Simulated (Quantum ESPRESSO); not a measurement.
# CrSe2: energy over the lowest, no spin polarisation against volume, fitted and tested on a withheld row

System: CrSe2, 1 Cr and 2 Se in the cell, space group P-3m1. From the study “CrSe2: magnetism against volume”.

Method: PBE with U = 3.5 eV on Cr d; plane waves with GBRV 1.5 PBE potentials (Quantum ESPRESSO 7.5). Settings shared by all rows: cutoff 544.23 eV, fermi-dirac occupations, smearing width 0.05 eV.

The table, with one value held back:

| volume (factor) | energy over the lowest, no spin polarisation (meV an atom) |
| --- | --- |
| 0.92 | 915.42 |
| 0.96 | 913.65 |
| 1 | 930.92 |
| 1.04 | ? |
| 1.08 | 1007.70 |

Q: Fit the rows given and predict the energy over the lowest, no spin polarisation at volume = 1.04 factor.

**Law.** Energy against volume follows the Birch–Murnaghan form, which is a polynomial in the Eulerian strain: second order (which fixes B′ at 4), a parabola in t = (V/1)^(−2/3) − 1. In symbols, E = c0 + c1 t + c2 t², with energy over the lowest, no spin polarisation in meV an atom.

**Fit.** Least squares on 4 rows gives c0 = 930.845, c1 = -945.933 and c2 = 11817.5.

| volume (factor) | t | computed | fit | computed − fit |
| --- | --- | --- | --- | --- |
| 0.92 | 0.057162 | 915.42 | 915.387 | 0.033 |
| 0.96 | 0.027588 | 913.65 | 913.743 | -0.093 |
| 1 | 0 | 930.92 | 930.845 | 0.075 |
| 1.08 | -0.050013 | 1007.70 | 1007.714 | -0.014 |

The slope vanishes at t = 0.04002, so the minimum lies at V = 1 × (1 + t)^(−3/2) = 0.9428. That is the minimum of this magnetic state alone.

Shape and fractional positions are held, so this modulus can lie above that of a cell free to relax.

**Prediction.** At volume = 1.04 factor, t = -0.025808, so the law predicts 963.129 meV an atom. The computed value is 963.32 meV an atom, 0.191 above the prediction. The row lies between fitted rows, so this is an interpolation.

Wall times in the study that this comes from, which may hold more runs than are used here (Quantum ESPRESSO's pw.x, SCF, CrSe2, cutoff 544.2 eV), all on 2 MPI ranks of Intel Xeon Platinum 8375C at 2.90GHz (Ice Lake), shared host:

| level | atoms | k-mesh | runs | wall time |
| --- | --- | --- | --- | --- |
| PBE+U, spin-polarised | 3 | 8×8×4 | 5 | 29 to 31 s each |
| PBE+U, spin-polarised | 6 | 8×4×4 | 5 | 3.3 to 4.5 min each |
| PBE+U | 3 | 8×8×4 | 5 | 18 to 22 s each |

[Hosts, paths, dates, database ids (printed as entryN), source tags and the programs' standing remarks are cut or masked in the printed files.]

[Where a cell is said to come from a database of computed structures, the database is the Materials Project.]
